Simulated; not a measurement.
# How cost and error scale: I-4 (COD entry) Al2CdS4, size series (56 atoms) repeated

Aim: repeat one cell of I-4 (COD entry) Al2CdS4, size series (56 atoms) to ever larger supercells at Γ and follow error, time and memory.

Method: Kohn-Sham DFT, RPBE, PAW (set soft_2), plane waves.

## (1) Set-up

The cell holds 56 atoms: 16 Al, 8 Cd and 32 S. Cell: a = 11.128 Å, b = 11.128 Å, c = 10.320 Å, α = 90.0°, β = 90.0°, γ = 90.0°. It derives from Al2CdS4 (I-4, COD entry), repeated 2×2×1. I-4 (COD entry) Al2CdS4 (cell 5.564, 5.564, 10.32, 90, 90, 90), 2 x 2 x 1 conventional cells; every coordinate displaced by a Gaussian of 0.08 Å.

## (2) Plane waves, typed cell on a dense mesh

The typed cell on a k-mesh is the yardstick: it samples like Γ on the cell repeated as often as the mesh has points along each axis. Its own convergence isn't tested.

Input file input.yaml:

```yaml
crystal:
  lattice:
    - [11.128, 0.0, 0.0]
    - [0.0, 11.128, 0.0]
    - [0.0, 0.0, 10.32]
  atoms:
    - { symbol: Al, position: [0.00761, 0.25193, 0.2522] }
    - { symbol: Al, position: [0.24717, 0.99757, 0.75244] }
    - { symbol: Al, position: [0.01222, 0.00187, 0.98917] }
    - { symbol: Al, position: [0.24541, 0.24954, 0.48797] }
    - { symbol: Cd, position: [0.2492, 0.25611, 0.99757] }
    - { symbol: Cd, position: [0.99832, 0.99383, 0.50528] }
    - { symbol: S, position: [0.13999, 0.11753, 0.13036] }
    - { symbol: S, position: [0.38062, 0.38684, 0.11847] }
    - { symbol: S, position: [0.12336, 0.387, 0.87084] }
    - { symbol: S, position: [0.36543, 0.12688, 0.86806] }
    - { symbol: S, position: [0.36116, 0.36889, 0.61819] }
    - { symbol: S, position: [0.11665, 0.13245, 0.61033] }
    - { symbol: S, position: [0.37323, 0.1298, 0.37031] }
    - { symbol: S, position: [0.1304, 0.37355, 0.35533] }
    - { symbol: Al, position: [0.99817, 0.75574, 0.25062] }
    - { symbol: Al, position: [0.24261, 0.48746, 0.76014] }
    - { symbol: Al, position: [0.00519, 0.50063, 0.01527] }
    - { symbol: Al, position: [0.25757, 0.766, 0.50015] }
    - { symbol: Cd, position: [0.25418, 0.74919, 0.01163] }
    - { symbol: Cd, position: [0.99843, 0.49635, 0.49964] }
    - { symbol: S, position: [0.13143, 0.61549, 0.12495] }
    - { symbol: S, position: [0.36916, 0.87919, 0.1426] }
    - { symbol: S, position: [0.12607, 0.87157, 0.85859] }
    - { symbol: S, position: [0.37072, 0.62484, 0.87024] }
    - { symbol: S, position: [0.37637, 0.8793, 0.64442] }
    - { symbol: S, position: [0.11905, 0.62501, 0.63932] }
    - { symbol: S, position: [0.36959, 0.62584, 0.37036] }
    - { symbol: S, position: [0.1311, 0.87021, 0.35985] }
    - { symbol: Al, position: [0.49777, 0.24839, 0.25259] }
    - { symbol: Al, position: [0.77072, 0.98138, 0.75659] }
    - { symbol: Al, position: [0.50048, 0.00661, 0.0013] }
    - { symbol: Al, position: [0.76489, 0.24612, 0.48607] }
    - { symbol: Cd, position: [0.75763, 0.2473, 0.00283] }
    - { symbol: Cd, position: [0.49152, 0.00068, 0.48682] }
    - { symbol: S, position: [0.6337, 0.1271, 0.13517] }
    - { symbol: S, position: [0.87313, 0.38354, 0.13112] }
    - { symbol: S, position: [0.62212, 0.36333, 0.87549] }
    - { symbol: S, position: [0.87711, 0.1225, 0.87478] }
    - { symbol: S, position: [0.87033, 0.37165, 0.62821] }
    - { symbol: S, position: [0.62081, 0.13686, 0.62613] }
    - { symbol: S, position: [0.85913, 0.12447, 0.37855] }
    - { symbol: S, position: [0.6357, 0.37819, 0.35424] }
    - { symbol: Al, position: [0.5032, 0.74252, 0.24198] }
    - { symbol: Al, position: [0.75219, 0.49984, 0.74495] }
    - { symbol: Al, position: [0.49494, 0.50373, 0.0011] }
    - { symbol: Al, position: [0.75601, 0.75406, 0.49493] }
    - { symbol: Cd, position: [0.74591, 0.75671, 0.00276] }
    - { symbol: Cd, position: [0.49359, 0.49901, 0.50884] }
    - { symbol: S, position: [0.61097, 0.6163, 0.13113] }
    - { symbol: S, position: [0.8746, 0.8815, 0.13777] }
    - { symbol: S, position: [0.61098, 0.88011, 0.86787] }
    - { symbol: S, position: [0.88121, 0.62352, 0.87103] }
    - { symbol: S, position: [0.88235, 0.85505, 0.62127] }
    - { symbol: S, position: [0.62338, 0.63919, 0.6215] }
    - { symbol: S, position: [0.86624, 0.62215, 0.35747] }
    - { symbol: S, position: [0.62715, 0.87359, 0.37121] }
kpoints:
  mp_grid: { grid: [3, 3, 3] }
hamiltonian:
  xc: rpbe
scf:
  occupations: { method: gaussian, width: 0.025 }
output:
  forces: true
  stress: true
  populations: true
  dos:
    method: { smearing: { sigma: 0.1 } }
    de: 0.1
    projected: { site_lists: { Al: [Al], Cd: [Cd], S: [S] } }
  eigenvalues: true
```

Run with:

```console
dft run input.yaml --threads 4 --pin off --max-ram 8192MiB --backend cpu --events-out ev --progress --plain --runs-dir out
```

Numbers of over 12 decimals in the logs are rounded to 6 here.

Output:

```text
Engine: dft, aarch64-unknown-linux-gnu
Pseudopotentials: kind: paw
Pseudopotential: Al, paw, valence charge 3, recommended cutoff 420 eV (normal), Al.paw
Pseudopotential: Cd, paw, valence charge 20, recommended cutoff 420 eV (normal), Cd.paw
Pseudopotential: S, paw, valence charge 6, recommended cutoff 420 eV (normal), S.paw
[... 5 lines on functional and potentials left out ...]
Crystal: 56 atoms, lattice volume = 1277.950 Å³
Basis set: ecut = 420 eV, 24999 PW (Γ), exchange–correlation on 150×150×144 points (8 copies of the dense FFT grid, shifted against one another)
Bands: 256, of which v1, the nominal top of the filled ones, is band 200 counted from 1 (199 counted from 0)
Symmetry: 1 space group operations
Space group: P1 (ITA 1), of the structure as read, at distance tolerance 1.1e-4 Å
k-points: 14 of 27 (time reversal used)
[... 10 lines on functional and potentials left out ...]
Initial density: superposition of atomic densities (neutral atoms: chi_scale 0, normalization atom), corrected by the library's trained network
Initial wavefunctions: pseudopotential atomic-orbital guess
Functional: x = rpbe, c = pbe(β = 0.066725)
SCF iter   1: F=—  HF=-103771.730708 eV  |F-HF|=—  |Δ(HF+E_count)|=         —  Δρ=2.79e-3  dr2=9.92e-2  ethr=1.77e-3  ⟨swp⟩=6.3  Hψ=14612  notcnv=0  defer=353
preconditioner: auto → Resta (q_TF=auto, 2.248 Å⁻¹)  ε∞=4.4  [insulator: Δε(μ)=2.304 eV  Ē_g=10.267 eV  σ=0.025 eV  W_gap=1.00  n_scr=250 (ndim 8)  ℏωp=19.0 eV  f_vac=0.004  D(μ)=0.00/eV (n_scr^D=0)  ε∞_Penn≈4.4]
SCF iter   2: F=—  HF=-103771.725795 eV  |F-HF|=—  |Δ(HF+E_count)|=   4.91e-3  Δρ=1.33e-3  dr2=2.01e-2  ethr=2.48e-5  ⟨swp⟩=2.0  Hψ=6565  notcnv=0  defer=701
SCF iter   3: F=—  HF=-103771.732955 eV  |F-HF|=—  |Δ(HF+E_count)|=   7.16e-3  Δρ=4.83e-4  dr2=3.06e-3  ethr=5.02e-6  ⟨swp⟩=2.9  Hψ=5283  notcnv=0  defer=701
SCF iter   4: F=—  HF=-103771.734955 eV  |F-HF|=—  |Δ(HF+E_count)|=   2.00e-3  Δρ=1.13e-4  dr2=2.26e-4  ethr=7.64e-7  ⟨swp⟩=2.0  Hψ=4787  notcnv=0  defer=701
SCF iter   5: F=—  HF=-103771.735416 eV  |F-HF|=—  |Δ(HF+E_count)|=   4.61e-4  Δρ=4.35e-5  dr2=3.73e-5  ethr=5.64e-8  ⟨swp⟩=2.0  Hψ=5235  notcnv=0  defer=701
SCF iter   6: F=—  HF=-103771.734563 eV  |F-HF|=—  |Δ(HF+E_count)|=   8.53e-4  Δρ=1.17e-5  dr2=2.31e-6  ethr=9.33e-9  ⟨swp⟩=2.0  Hψ=5235  notcnv=0  defer=701
SCF iter   7: F=—  HF=-103771.734570 eV  |F-HF|=—  |Δ(HF+E_count)|=   6.86e-6  Δρ=3.69e-6  dr2=2.46e-7  ethr=5.77e-10  ⟨swp⟩=2.0  Hψ=5235  notcnv=0  defer=701
SCF iter   8: F=-103771.734570 eV  HF=-103771.734570 eV  |F-HF|=2.94e-8  |Δ(HF+E_count)|=   2.85e-7  Δρ=1.54e-6  dr2=3.68e-8  ethr=2.50e-11  ⟨swp⟩=13.0  Hψ=20803  notcnv=0
SCF 1 converged in 8 iterations: F = -103771.734570 eV  dr2 = 3.68e-8
  greatest PAW one-centre occupation: 1.000 electrons in one spin orbital (limit 2), on the Cd atom at site 32 (counted from 0), in its partial waves of l = 0
SCF converged after 8 iterations
Free energy (F): -103771.734570 eV
Harris-Foulkes:  -103771.734570 eV  (|F-HF|=2.94e-8)
Internal energy: -103771.734570 eV  (E = F + TS)
E sigma→0 (E₀):  -103771.734570 eV
Fermi energy:    6.119288 eV
--- Per-component energies (eV) ---
  E_band       = -4499.779578
  E_kinetic    = 7825.970500
  E_local      = -43377.901199  (includes V_loc(G=0)·N_el)
  E_nonlocal   = 1306.417698
  E_hartree    = 19645.568964
  E_xc         = -5171.814375
  E_vxc        = -5033.154950  (∫ρ·V_xc dr)
  E_paw        = -59560.830453  (= ΣΔE_a)
  E_vpaw       = -4512.244954  (= ΣTr[D̂ρ^β])
  E_aug_tail   = 0.000146  (compensation charges beyond the density's cutoff)
  E_ewald      = -24436.802051
  E_core_change = -2.343801  (= ΣΔE_core)
  E_smearing   = -0.000000  (= −TS)
  E_closure    = 0.000000  (closes the sum)
  Σ components = -103771.734570   (vs F -103771.734570, Δ=0.00e0)
--- Forces (eV/Å), atoms counted from 1 ---
  atom   1  Al    -1.00603749    -0.84456090    -0.73800200
  atom   2  Al    -0.19005739     1.04473568    -0.49539659
  atom   3  Al    -0.19813885    -0.16469657     0.81474529
  atom   4  Al    -0.16428214     0.07478940     0.17264314
  atom   5  Cd    -0.20304526     0.42783856     0.26886543
  atom   6  Cd    -0.07401682    -0.24299356    -1.31759065
  atom   7  S     -2.41544255    -0.67500360     0.81110680
  atom   8  S      0.62445286    -0.55750694     1.89944568
  atom   9  S     -2.50237366    -0.67612238     0.80311750
  atom  10  S      1.62830337    -1.85380794    -0.70817386
  atom  11  S     -1.41817333    -0.85416865     1.40532069
  atom  12  S      2.41412208     0.95317919     1.86712865
  atom  13  S     -1.62308022     1.80492976    -1.56866383
  atom  14  S      0.81742609    -0.55957791     0.04559714
[...]
atom  55  S     -0.14698594     1.60706429    -0.19470745
  atom  56  S      0.73467554    -1.69491465    -1.12951096
  max |Σ_I F_I| component: 3.29e-5 eV/Å
--- Stress (GPa, compression-positive) ---
        1.988459       0.929270      -0.576674
        0.929277       2.489308       0.589680
       -0.576669       0.589688       3.307947
  P = ⅓ Tr σ = 2.5952 GPa (25.952 kbar)
--- Band table (eV; the first three rows and the last of 14) ---
  k-point 0: bands = ["-96.8329", "-96.6244", "-96.6101", "-96.6026", [... 240 levels ...], "10.8077", "10.8376", "10.9106", "10.9222", "10.9919", "11.0756", "11.0922", "11.1743", "11.2049", "11.2829", "11.3192", "11.3306"]
[...]
--- Löwdin populations: 56 sites ---
  site symbol       q [e]
     0     Al      2.4445
     1     Al      2.4237
     2     Al      2.4178
[...]
55      S      6.5437
  spilling = 0.008670 (of n_electrons = 400.000000)
```

Wall time 5.3 min (4 threads of Arm Neoverse V1, shared host); peak memory 7 GiB.

Numbers from this run:

```
free energy                                      : -103771.7346 eV
free energy per atom                             : -1853.0667 eV/atom
SCF cycles                                       : 8
pressure                                         : 2.595 GPa
r.m.s. force component                           : 1.189 eV/Å
longest force                                    : 4.545 eV/Å
Fermi energy                                     : 6.119 eV
gap (highest filled to lowest empty level) : 2.286 eV
spilling of the projection                       : 0.00867
```

The r.m.s. force component of 1.2 eV/Å sets the scale for the differences below.

## (3) Plane waves, 56 atoms

The typed cell is solved at Γ alone, the coarsest sampling of the series.

input.yaml, the sections that differ from step 2:

```yaml
kpoints:
  mp_grid: { grid: [1, 1, 1] }
output:
  forces: true
# crystal, hamiltonian, scf: as in step 2
```

Wall time 7.1 s (4 threads); peak memory 1.2 GiB.

It converged in 8 SCF cycles; the log is left out.

The energy lies 18.1 meV/atom above the dense-mesh reference.

## (4) Support functions, 56 atoms

The typed cell is solved at Γ alone, now in support functions.

This step: Kohn-Sham DFT, RPBE, PAW (set soft_2), localised support functions (medium).

input.yaml: that of step 3 with these lines changed.

```diff
@@ -13,2 +13,4 @@
   occupations: { method: gaussian, width: 0.025 }
+  eigensolver: { kind: { support_functions: { accuracy: medium } } }
+  max_iter: 150
 output:
```

It took 63 s on 4 threads; peak memory 2.5 GiB; 4.1 min of CPU time.

The program notes that the band table was not solved further than the SCF left it and it switched symmetry off.

It converged in 11 SCF cycles; the log is left out.

The energy lies 17.2 meV/atom above the dense-mesh reference, and 0.85 meV/atom below plane waves of the same size, an offset between the two bases that leaves the sampling error alike.

## (5) Plane waves, 112 atoms

The cell is repeated and solved at Γ in plane waves, whose cost grows towards the cube of the size.

This step: Kohn-Sham DFT, RPBE, PAW (set soft_2), plane waves.

input.yaml, the sections that differ from step 4:

```yaml
crystal:
  lattice:
    - [11.128, 0.0, 0.0]
    - [0.0, 11.128, 0.0]
    - [0.0, 0.0, 10.32]
  atoms:
    [... the 56 atom lines of step 2 ...]
  supercell: [1, 1, 2]
scf:
  occupations: { method: gaussian, width: 0.025 }
# kpoints, hamiltonian, output: as in step 4
```

Output:

```text
[...]
Crystal: 112 atoms, lattice volume = 2555.900 Å³
Basis set: ecut = 420 eV, 49985 PW (Γ), exchange–correlation on 150×150×288 points (8 copies of the dense FFT grid, shifted against one another)
Bands: 512, of which v1, the nominal top of the filled ones, is band 400 counted from 1 (399 counted from 0)
Symmetry: 2 space group operations
[...]
k-points: 1
[...]
SCF iter   1: F=—  HF=-207542.908067 eV  |F-HF|=—  |Δ(HF+E_count)|=         —  Δρ=2.88e-3  dr2=2.23e-1  ethr=1.77e-3  ⟨swp⟩=7.0  Hψ=2156  notcnv=0  defer=44
[...]
SCF iter   3: F=—  HF=-207542.887684 eV  |F-HF|=—  |Δ(HF+E_count)|=   1.54e-2  Δρ=4.66e-4  dr2=5.95e-3  ethr=5.84e-6  ⟨swp⟩=2.0  Hψ=603  notcnv=0  defer=55
automatic band count: iteration 3 solves 464 bands in place of 512: the levels show a gap, and the empty bands left out lie too high to hold charge; the band table lists the bands solved (type scf.n_extra_bands for more)
SCF iter   4: F=—  HF=-207542.891900 eV  |F-HF|=—  |Δ(HF+E_count)|=   4.22e-3  Δρ=1.16e-4  dr2=4.58e-4  ethr=7.43e-7  ⟨swp⟩=2.0  Hψ=683  notcnv=0  defer=55
[...]
SCF iter   7: F=-207542.891595 eV  HF=-207542.891595 eV  |F-HF|=2.81e-7  |Δ(HF+E_count)|=   1.07e-5  Δρ=3.54e-6  dr2=4.52e-7  ethr=1.25e-10  ⟨swp⟩=4.0  Hψ=1516  notcnv=0
SCF 1 converged in 7 iterations: F = -207542.891595 eV  dr2 = 4.52e-7
[...]
SCF converged after 7 iterations
Free energy (F): -207542.891595 eV
[...]
Internal energy: -207542.891595 eV  (E = F + TS)
E sigma→0 (E₀):  -207542.891595 eV
Fermi energy:    6.123345 eV
[...]
Σ components = -207542.891595   (vs F -207542.891595, Δ=0.00e0)
--- Forces (eV/Å), atoms counted from 1 ---
  atom   1  Al    -1.00290477    -0.84199573    -0.73713822
  atom   2  Al    -0.18945194     1.04415329    -0.49282741
  atom   3  Al    -0.19870557    -0.16171885     0.81466333
  atom   4  Al    -0.16115201     0.07388606     0.17680814
  atom   5  Cd    -0.20283522     0.43155481     0.26911454
  atom   6  Cd    -0.07418930    -0.24061584    -1.31382404
  [... forces on the other 106 atoms ...]
  max |Σ_I F_I| component: 1.02e-4 eV/Å
```

Run time: 27 s. Hardware: 4 threads; peak memory 3.4 GiB; 1.8 min of CPU time.

The program repeats the typed cell 1×1×2 times, 112 atoms in all; totals in the log are those of the whole repeated cell, and force differences are taken after averaging over the copies of each atom.

The energy lies 5.16 meV/atom above the dense-mesh reference.

[end of part 1 of 2]

[Logs are printed without paths, hosts, clocks, repeated set-up lines and the standing remarks that a program may print on its own settings, such as how far it seeks lower states.]

[Hosts, paths, dates, database ids (printed as entryN), source tags and the programs' standing remarks are cut or masked in the printed files.]
